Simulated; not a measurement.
# Functionals, potentials and the resistivity of LiRh (P-6m2)

Wanted: the spread of λ and resistivity of LiRh (P-6m2) over levels of theory. The first relaxation steps of the session are not shown, so no cell shown is the starting entry, unless a step says so.

Calculated with an electronic-structure code; DFT PBEsol, scalar-relativistic, plane waves, PAW, in the first sound run; inputs show where later runs differ.

Experimental background.

“Single crystal growth from light, volatile, and reactive materials using lithium and calcium flux” (2014, arxiv:1402.6004) reports for LiRh, by low-temperature specific heat (Li-flux grown plate-like single crystals, RRR 5): Sommerfeld coefficient γ (Sommerfeld coefficient per mole) 7.2 mJ/(mol K²).

In doubt: the program doubts the meshes or the phonons of the coupling sums (step 4), which bears on λ, Tc and transport values.

### 1. The cell after earlier relaxation steps

Symmetry: P-6m2, No. 187, hexagonal system. Conventional cell: a = 2.625 Å, b = 2.625 Å, c = 4.322 Å, α = 90.00°, β = 90.00°, γ = 120.00°. Nearest to Li lie 6 Li at 2.62 Å and 6 Rh at 2.64 Å. Rh has 6 Rh at 2.62 Å and 6 Li at 2.64 Å nearest. Farther neighbours are not listed.

### 2. Relaxing tightly for phonons

Phonons are second derivatives about the minimum, so the remaining forces must be small: the thresholds are tightened. Earlier relaxation steps are not shown.

Contents of input.yaml:

```yaml
crystal:
  lattice:
    - [2.624976321, 0.0, 0.0]
    - [-1.3124881605, 2.2732961784, 0.0]
    - [0.0, 0.0, 4.3220652207]
  atoms:
    - { symbol: Li, position: [0.0, 0.0, 0.5] }
    - { symbol: Rh, position: [0.6666666667, 0.3333333333, 0.0] }
kpoints:
  mp_grid: { grid: [12, 12, 8] }
hamiltonian:
  xc: pbesol
scf:
  occupations: { method: methfessel_paxton, width: 0.2 }
output:
  forces: true
  stress: true
  eigenvalues: true
relax:
  adjacent_minimum: "off"
  f_tol: 0.001
  max_steps: 60
  cell: { stress_tol: 0.01 }
```

Started as:

```bash
$ dft run input.yaml --threads 4 --pin off --max-ram 10240MiB --backend cpu --events-out ev --progress --plain --runs-dir out
```

Numbers of over 12 decimals in the logs are rounded to 6 here.

The log of the run:

```text
[the first part of the log is left out]
  E_xc         = -231.310209
  E_vxc        = -291.848651  (∫ρ·V_xc dr)
  E_paw        = -3544.150688  (= ΣΔE_a)
  E_vpaw       = -284.484546  (= ΣTr[D̂ρ^β])
  E_aug_tail   = 0.000864  (compensation charges beyond the density's cutoff)
  E_ewald      = -2099.531704
  E_core_change = 0.276200  (= ΣΔE_core)
  E_smearing   = 0.003828  (= −TS)
  E_closure    = -0.000000  (closes the sum)
  Σ components = -6542.027704   (vs F -6542.027704, Δ=0.00e0)
--- Forces (eV/Å), atoms counted from 1 ---
  atom   1  Li    -0.00000000    -0.00000000     0.00000000
  atom   2  Rh     0.00000000    -0.00000000     0.00000000
  max |Σ_I F_I| component: 2.49e-17 eV/Å
--- Stress (GPa, compression-positive) ---
       -0.000110       0.000000       0.000000
       -0.000000      -0.000110       0.000000
        0.000000       0.000000      -0.000017
  P = ⅓ Tr σ = -0.0001 GPa (-0.001 kbar)
--- Band table (eV; the first three rows and the last of 95) ---
  k-point 0: bands = ["-65.3282", "-32.9968", "-32.9968", "-32.9511", "-31.8742", "6.5610", "8.9666", "10.4515", "10.4515", "13.0067", "13.0067", "13.3400", "20.3565", "30.1050"]
  k-point 1: bands = ["-65.3282", "-32.9969", "-32.9969", "-32.9543", "-31.8708", "6.5961", "9.0399", "10.4526", "10.4526", "12.9896", "13.0019", "13.0019", "20.8659", "30.0521"]
  k-point 2: bands = ["-65.3282", "-32.9968", "-32.9968", "-32.9619", "-31.8627", "6.6804", "9.2748", "10.4553", "10.4553", "12.1790", "12.9905", "12.9905", "22.1400", "29.8248"]
  k-point 94: bands = ["-65.2108", "-33.5022", "-33.5004", "-32.8337", "-31.7961", "9.8172", "10.0524", "10.1695", "10.2351", "12.0879", "16.3752", "18.7692", "20.3338", "21.5103"]
--- Relaxed structure (3 steps of the walk, 3 accepted, 1 SCFs on fresh bases) ---
  F+E_penalty+E_count = -6542.02770386 eV   max|allowed force component| = 2.226e-17 eV/Å   (the final SCF, on the basis selected at the relaxed cell)
  cell:  # Å, volume = 25.7806 Å³
    - [2.624663, 0.0, 0.0]
    - [-1.312332, 2.273025, 0.0]
    - [0.0, 0.0, 4.321301]
  atoms:
    - { symbol: Li, position: [-2.7755575615628914e-17, 0, 0.5] }
    - { symbol: Rh, position: [0.666667, 0.333333, 0.0] }
```

The job ended after 2.9 s (4 threads of Arm Neoverse V2, shared host; peak memory 0.35 GiB; 10 s of CPU time).

Little changed from the start: no atom moved by 0.005 Å and no cell edge by 0.1 %.

This step gave:

```
pressure          : -7.91e-5 GPa
volume per atom   : 12.89 Å³
metallic on mesh  : yes
gap on the k-mesh : 0 eV
```

The largest force is now zero by symmetry and the largest stress component 1.1e-4 GPa.

### 3. Tight relaxation (LDA, PAW)

The cell is relaxed at this level, with tight thresholds.

This step: DFT LDA, scalar-relativistic, plane waves, PAW.

input.yaml: that of step 2 with these lines changed.

```diff
@@ -11,3 +11,3 @@
 hamiltonian:
-  xc: pbesol
+  xc: lda
 scf:
```

Total energies of two functionals don't compare.

The log of the run:

```text
[the first part of the log is left out]
  E_xc         = -231.799476
  E_vxc        = -292.746408  (∫ρ·V_xc dr)
  E_paw        = -3483.126552  (= ΣΔE_a)
  E_vpaw       = -286.716558  (= ΣTr[D̂ρ^β])
  E_aug_tail   = 0.000784  (compensation charges beyond the density's cutoff)
  E_ewald      = -2127.905554
  E_core_change = 0.622482  (= ΣΔE_core)
  E_smearing   = 0.003822  (= −TS)
  E_closure    = -0.000000  (closes the sum)
  Σ components = -6480.649543   (vs F -6480.649543, Δ=0.00e0)
[...]
--- Stress (GPa, compression-positive) ---
       -0.003745       0.000000      -0.000000
        0.000000      -0.003745       0.000000
       -0.000000       0.000000      -0.007093
  P = ⅓ Tr σ = -0.0049 GPa (-0.049 kbar)
--- Band table (eV; the first three rows and the last of 95) ---
[...]
--- Relaxed structure (4 steps of the walk, 4 accepted, 1 SCFs on fresh bases) ---
[...]
cell:  # Å, volume = 24.9229 Å³
    - [2.601090, 0, 0.0]
    - [-1.300545, 2.252610, 0.0]
    - [0.0, 0.0, 4.253612]
  atoms:
    - { symbol: Li, position: [-2.775557561562892e-17, 0, 0.500000] }
    - { symbol: Rh, position: [0.666667, 0.333333, 0.0] }
```

Wall time 3.6 s (4 threads); peak memory 0.35 GiB; 13 s of CPU time.

Relaxation path:

```csv
step,energy less that of the first step (eV),largest force component (eV/Å),pressure (GPa),volume (Å³)
1,0.0000,0.0000,-4.18,25.79
2,-0.0102,0.0000,1.48,24.72
3,-0.0115,0.0000,-0.08,24.94
4,-0.0115,0.0000,0.00,24.92
5,-0.0113,0.0000,0.00,24.92
```

The log counts 1 steps on a newly chosen plane-wave basis, not all of them marked here; energy and pressure can jump at such steps.

```csv
"conventional cell, symmetrised",before,after,change
a (Å),2.625,2.601,-0.9 %
b (Å),2.625,2.601,-0.9 %
c (Å),4.322,4.254,-1.6 %
volume (Å³/atom),12.90,12.46,-3.4 %
```

The relaxed structure:

```cif
data_structure
_symmetry_space_group_name_H-M 'P 1'
_symmetry_Int_Tables_number 1
_cell_length_a 2.6011
_cell_length_b 2.6011
_cell_length_c 4.2536
_cell_angle_alpha 90.000
_cell_angle_beta 90.000
_cell_angle_gamma 120.000
_cell_volume 24.92
loop_
_atom_site_label
_atom_site_type_symbol
_atom_site_fract_x
_atom_site_fract_y
_atom_site_fract_z
_atom_site_occupancy
Li1 Li 0.00000 0.00000 0.50000 1
Rh2 Rh 0.66667 0.33333 0.00000 1
```

Numbers from this step:

| Property | Result |
| --- | --- |
| pressure | -0.004861 GPa |
| volume per atom | 12.46 Å³ |

The largest force is now zero by symmetry and the largest stress component 0.0071 GPa, small enough for phonons.

### 4. Resistivity: LDA at its own relaxed cell

The functional sets the lattice constant, the bands and the force constants.

Contents of input.yaml:

```yaml
crystal:
  lattice:
    - [2.6010900884, 0.0, 0.0]
    - [-1.3005450442, 2.2526100941, 0.0]
    - [0.0, 0.0, 4.2536121621]
  atoms:
    - { symbol: Li, position: [0.0, 0.0, 0.5] }
    - { symbol: Rh, position: [0.6666666667, 0.3333333333, 0.0] }
kpoints:
  mp_grid: { grid: [9, 9, 6] }
hamiltonian:
  xc: lda
scf:
  occupations: { method: methfessel_paxton, width: 0.2 }
output:
  eigenvalues: true
phonons:
  method: dfpt
  qmesh: [3, 3, 2]
  temperatures: { t_max: 1000, t_step: 50 }
  qpath:
    path:
      - [[0.0, 0.0, 0.0], [0.5, 0.0, 0.0], [0.33333333, 0.33333333, 0.0], [0.0, 0.0, 0.0], [0.0, 0.0, 0.5], [0.5, 0.0, 0.5], [0.33333333, 0.33333333, 0.5], [0.0, 0.0, 0.5]]
      - [[0.5, 0.0, 0.5], [0.5, 0.0, 0.0]]
      - [[0.33333333, 0.33333333, 0.5], [0.33333333, 0.33333333, 0.0]]
    npoints: 10
  electrical_resistivity:
    mesh: [18, 18, 8]
    temperatures: [20.0, 50.0, 80.0, 100.0, 150.0, 200.0, 273.0, 300.0, 400.0, 500.0, 600.0, 800.0]
  superconductivity: { mesh: [18, 18, 8], eliashberg_equations: false }
```

The log of the run:

```text
Warning: phonons: the dynamical matrix that this run interpolates holds no multipole term above the dipole-dipole one, and a site of this crystal is no centre of inversion, so its interpolated transverse optical and acoustic branches and sound speeds can stay off near Gamma, and the density of states and the thermodynamics with them. What a run solves at a wave vector of phonons.qpoints, Gamma apart, where the deck admits one, is free of this, and under fd what a larger phonons.supercell samples
[...]
Crystal: 2 atoms, lattice volume = 24.923 Å³
Basis set: ecut = 420 eV, 525 PW (Γ), exchange–correlation on 36×36×60 points (8 copies of the dense FFT grid, shifted against one another)
Bands: 14, of which v1, the nominal top of the filled ones, is band 10 counted from 1 (9 counted from 0)
Symmetry: 12 space group operations
k-points: 48 of 486 (time reversal used)
[...]
SCF iter   1: F=—  HF=-6480.642538 eV  |F-HF|=—  |Δ(HF+E_count)|=         —  Δρ=1.41e-2  dr2=9.95e-3  ethr=1.77e-3  ⟨swp⟩=4.4  Hψ=3111  notcnv=0
[...]
SCF iter   8: F=-6480.635629 eV  HF=-6480.635629 eV  |F-HF|=2.73e-12  |Δ(HF+E_count)|=  3.37e-11  S|Δr|=    0.00e0  Δρ=8.07e-8  dr2=1.37e-12  ethr=1.00e-12  ⟨swp⟩=5.2  Hψ=2650  notcnv=0
SCF 1 converged in 8 iterations: F = -6480.635629 eV  dr2 = 1.37e-12
[...]
iter 1 solved again at ethr=4.81e-8 eV; its pass at ethr=3.10e-3 eV (dr2=9.62e-6 eV) is discarded
SCF iter   1: F=—  HF=-6480.635631 eV  |F-HF|=—  |Δ(HF+E_count)|=         —  Δρ=3.40e-7  dr2=1.72e-11  ethr=4.81e-8  ⟨swp⟩=3.0  Hψ=5008  notcnv=0
eigensolver tolerance schedule: the retry pair's looser diagonalisation over-reported the residual by 558288.84 of it (diagonalisation noise at an unbounded share of the residual, at the tolerance the schedule requests for it); recorded, not acted on — ethr = c·dr2/N_el stays at c = 1.0e-1
[...]
SCF iter   2: F=—  HF=-6480.635629 eV  |F-HF|=—  |Δ(HF+E_count)|=   2.40e-6  S|Δr|=    0.00e0  Δρ=3.18e-7  dr2=1.75e-11  ethr=1.00e-12  ⟨swp⟩=3.2  Hψ=1615  notcnv=0
SCF iter   3: F=-6480.635629 eV  HF=-6480.635629 eV  |F-HF|=2.73e-12  |Δ(HF+E_count)|=  3.64e-12  S|Δr|=    0.00e0  Δρ=1.81e-7  dr2=5.32e-12  ethr=1.00e-12  ⟨swp⟩=1.3  Hψ=1695  notcnv=0
SCF 2 converged in 3 iterations: F = -6480.635629 eV  dr2 = 5.32e-12
phonons: the bands overlap, so this run is a metal and interpolates without the dipole-dipole term. If the crystal is really an insulator or semiconductor, its LO-TO splitting is missing
NSCF: frozen V_eff on 48 k-points
[...]
DFPT response loops at q = (0, 0, 0) (fractional): preconditioner auto → Kerker (q_TF=auto, 2.630 Å⁻¹) (partly filled bands, converged f_vac=0.000); β = 1.00, the filter's whole step (`scf.mixing.beta` (0.50) is not read by the response loops under this deck's `scf.mixing.preconditioner`; to damp them name `kerker` or `kerker_dos`, under which they read `scf.mixing.beta`, and type it under 1.00, their step now; both keys bind the ground state too); Broyden in place of MSR1
[...]
SCF iter   1: F=—  HF=-6480.642538 eV  |F-HF|=—  |Δ(HF+E_count)|=         —  Δρ=1.41e-2  dr2=9.95e-3  ethr=1.77e-3  ⟨swp⟩=4.4  Hψ=3111  notcnv=0
[...]
SCF iter   8: F=-6480.635629 eV  HF=-6480.635629 eV  |F-HF|=9.09e-13  |Δ(HF+E_count)|=  3.37e-11  S|Δr|=    0.00e0  Δρ=8.19e-8  dr2=1.44e-12  ethr=1.00e-12  ⟨swp⟩=2.4  Hψ=1368  notcnv=0
SCF 3 converged in 8 iterations: F = -6480.635629 eV  dr2 = 1.44e-12
[...]
SCF converged after 8 iterations
Stability not checked: this state was not tested for a lower state beside it, because cold or Methfessel-Paxton smearing, or corrected tetrahedra, fill the levels in a way that the test cannot read (fill_not_monotonic; see scf.lower_state_search)
Free energy (F): -6480.635629 eV
[...]
Internal energy: -6480.632395 eV  (E = F + TS)
E sigma→0 (E₀):  -6480.634821 eV
Entropy (-TS):   -0.003234 eV (-1.617 meV/atom)
Fermi energy:    13.118309 eV
[...]
--- Band table (eV; the first three rows and the last of 48) ---
  k-point 0: bands = [... 6 lower, 9.2475, 10.7274, 10.7274, 13.3937, 13.3937, 13.7588, 21.1592, 30.6033]
  k-point 1: bands = [... 6 lower, 9.3919, 10.7296, 10.7296, 13.1788, 13.3844, 13.3844, 22.0173, 30.5027]
  k-point 2: bands = [... 6 lower, 9.8561, 10.7340, 10.7340, 11.9978, 13.3660, 13.3660, 23.9698, 29.8591]
  k-point 47: bands = [... 6 lower, 10.3342, 10.4454, 10.5295, 12.4455, 16.7424, 19.2896, 20.8583, 22.1506]
--- Phonons (Γ-DFPT): 4 representative perturbations + reference (Σ response iterations 18) ---
  ASR residual: 9.515e-5 → 0.000e0 eV/Å²; symmetrization residual: 1.476e-7 eV/Å²
  ASR residual per site (eV/Å²): 1.22e-5 9.52e-5
  Γ frequencies (cm⁻¹): 0.00 0.00 0.00 185.25 185.25 447.71
--- Phonons (arbitrary-q DFPT): 6 irreducible q on the 3×3×2 mesh ---
  q = [0.0000, 0.0000, 0.0000] (star 1, of the zone-centre solve; hermiticity 6.16e-8, symmetrization 9.38e-14): 0.00 0.00 0.00 185.25 185.25 447.71
  q = [0.0000, 0.0000, -0.5000] (star 1, 4 solved perturbations in 296 linear systems a pass and spin channel, the states on 100 of 486 k-point pairs; hermiticity 1.34e-13, symmetrization 1.90e-12): 47.10 47.10 133.74 176.80 176.80 452.04
  q = [0.0000, 0.3333, 0.0000] (star 6, 6 solved perturbations on 180 of 486 k-point pairs; hermiticity 1.35e-8, symmetrization 1.32e-14): 90.63 128.83 220.77 264.33 427.07 450.63
[...]
sum rule: each row above includes the acoustic sum rule's correction from the zone centre's row sums; it moved no ω² by more than (0.69 cm⁻¹)²
  mesh force constants: q→R imaginary residual 0.00e0; ASR residual 9.515e-5 → 0.000e0 eV/Å²; symmetrization residual 7.105e-15 eV/Å²
  interpolated dispersion: 93 rows × 6 modes
  density of states and harmonic sums: on the 27×27×16 q-mesh, interpolated from the force constants of a 3×3×2 supercell (no non-analytic term)
  largest difference from the sums on the solved wave vectors: F 3.26e-2 eV, S 4.68e-5 and C_V 1.42e-5 eV/K
  zero-point energy: 0.098953 eV/cell   skipped modes (ω ≤ 0): 6, of them read as no rigid motion or as one in doubt: 3 (1.543e-3 modes/cell left out, lowest -5.53 cm⁻¹)   left out of the sums: 3.00e-4 of the cell's modes: C_V's classical limit lies that fraction below 3 k_B per atom; for a crystal, a wire or a layer, F and S can be off by more, and a phonons.interpolated_qmesh denser along its periods is the remedy for the sampling
--- Electrical resistivity: potentials and phonons of a 3×3×2 supercell ---
  scattering by harmonic phonons alone, with no dipole-dipole term; scattering by other electrons, impurities, surfaces and spin disorder is left out, and so is spin–orbit coupling
  the resistivity is that of a variational response, whose dependence on the energy is improved iteratively
  at the Fermi level of each mesh (of a tensor a third of its trace):
           mesh   spin    states/(eV spin)  plasma energy (eV)         λ      λ_tr    ħω_log (meV)
        18×18×8                     0.7507              6.9591    0.3100    0.4006          16.193
          9×9×4                     0.7491              6.2984    0.2963    0.3699          16.291
  resistivity on the deck's mesh, µΩ·cm:
     T (K)       trace/3  mesh converged            xx            yy            zz    lowest order   relaxation time
     20.00     2.1786e-1              no     4.7793e-3     4.7793e-3     6.4403e-1       4.7572e-1         2.3871e-1
     50.00      9.4813e0              no     2.4995e-1     2.4995e-1      2.7944e1        1.6303e1          9.4100e0
     80.00      3.0411e1              no     8.2479e-1     8.2479e-1      8.9583e1        4.7823e1          3.0156e1
    100.00      4.6993e1              no      1.2757e0      1.2757e0      1.3843e2        7.1378e1          4.6624e1
    150.00      9.0223e1              no      2.4253e0      2.4253e0      2.6582e2        1.3023e2          8.9535e1
    200.00      1.3195e2              no      3.5408e0      3.5408e0      3.8877e2        1.8584e2          1.3093e2
    273.00      1.8895e2              no      5.1204e0      5.1204e0      5.5662e2        2.6180e2          1.8748e2
    300.00      2.0912e2              no      5.6964e0      5.6964e0      6.1597e2        2.8879e2          2.0748e2
    400.00      2.8087e2              no      7.8135e0      7.8135e0      8.2698e2        3.8531e2          2.7866e2
    500.00      3.4893e2              no      9.9215e0      9.9215e0      1.0270e3        4.7735e2          3.4622e2
    600.00      4.1333e2              no      1.2029e1      1.2029e1      1.2159e3        5.6477e2          4.1009e2
    800.00      5.2631e2              no      1.6246e1      1.6246e1      1.5464e3        7.1871e2          5.2241e2
  mean free path at 20 K (of a tensor a third of its trace): 14317 nm by what each carries, 9683 by the Fermi surface alone
[...]
Hall coefficient in a weak field at 50 K (a third of the trace): 8.690e-10 m³/C (as a tensor it moves by 23.2 % between the two finest meshes); by each state's relaxation time: 9.810e-10 m³/C; by a constant relaxation time: 3.728e-10 m³/C
[...]
the resistivity times a path that all electrons share, by the Fermi surface of the deck's mesh alone (a third of the trace): 1.686e-14 Ω·m²
  not converged in the mesh (λ; λ_tr; the resistivity at 20 K by 55.78 %; the resistivity at 50 K by 71.60 %; the resistivity at 80 K by 74.90 %; the resistivity at 100 K by 75.80 %; the resistivity at 150 K by 76.58 %; the resistivity at 200 K by 76.60 %; the resistivity at 273 K by 76.33 %; the resistivity at 300 K by 76.21 %; the resistivity at 400 K by 75.81 %; the resistivity at 500 K by 75.44 %; the resistivity [...]
  vibrations of 18 cells: unjudged by the run; compare a larger repeat
  the changes of the potential over all sites missed a rigid shift's by 0.00 % (the site terms' by 0.00 %)
  at the force constants' own smearing the fine mesh and the k-points of their solves give squared frequencies that differ by 26.3 % of the larger at the most, at (0.3333, 0.3333, -0.5)
--- Superconductivity: potentials and phonons of a 3×3×2 supercell ---
  pairing by harmonic phonons, in the closed forms alone; spin fluctuations are left out, and so is spin–orbit coupling
           mesh         λ    ħω_log (meV)  μ* declared at (meV)
        18×18×8    0.3100          16.193               19.133
          9×9×4    0.2963          16.291               19.201
  λ by the species' shares of the modes' patterns: Li 0.0159, Rh 0.2942
  transition temperature on the deck's mesh (K), isotropic and anisotropic, restricted to the Fermi surface (FSR) and over the full bandwidth (FBW), and the last with the density of states resolved in a narrower window:
        μ*   McMillan   Allen–Dynes      iso. FSR      iso. FBW    aniso. FSR    aniso. FBW  narrow window
      0.08      0.274         0.277             -             -             -             -              -
      0.10      0.124         0.125             -             -             -             -              -
      0.12      0.045         0.045             -             -             -             -              -
      0.13      0.024         0.024             -             -             -             -              -
      0.14      0.011         0.012             -             -             -             -              -
      0.16      0.002         0.002             -             -             -             -              -
      0.20      0.000         0.000             -             -             -             -              -
  not judged without the Eliashberg equations: between neighbouring meshes, the two finest first, λ moves by 4.43 %
  vibrations of 18 cells: unjudged by the run; compare a larger repeat
[...]
```

It took 92 s on 4 threads; peak memory 1.4 GiB; 5.8 min of CPU time.

In the SCF lines HF is the Harris–Foulkes energy and dr2 the Hartree energy of the density residual, in eV; the loop may stop once dr2 is under the threshold and the program's other checks hold. Hψ counts applications of the Hamiltonian.

Numbers from this step:

```yaml
zero_point_energy: 0.09895 eV/cell
share_of_imaginary_modes_in_the_plain_interpolation_between_solved_wavevectors: 3.00e-4
highest_frequency_solved_or_plainly_interpolated: 508.9 cm⁻¹
debye_temperature_second_moment: 551 K
resistivity_at_300_k: 209.1 μΩ cm, mean of the axes
coupling_constant_lambda: 0.31
density_of_states_at_the_fermi_level: 0.7507 states/eV a spin and cell
log_mean_phonon_energy_omega_log: 16.19 meV
transport_coupling_constant_lambda_tr: 0.4345, 0.4345, 0.3328 (xx, yy, zz)
drude_plasma_energy: 8.507, 8.507, 0.7406 eV (xx, yy, zz)
resistivity_times_mean_free_path: 5.103, 5.103, 495.5 × 10⁻¹⁶ Ω m² (xx, yy, zz)
second_moment_phonon_energy_omega: 19.13 meV
coupling_lambda_by_branch: 0.168, 0.0532, 0.079, 0.00279, 0.00357, 0.00359 (branches by rank of frequency)
```

(Part 1 of 4 ends here.)

[Logs are printed without paths, hosts, clocks, repeated set-up lines and the standing remarks that a program may print on its own settings, such as how far it seeks lower states.]

[Hosts, paths, dates, database ids (printed as entryN), source tags and the programs' standing remarks are cut or masked in the printed files.]
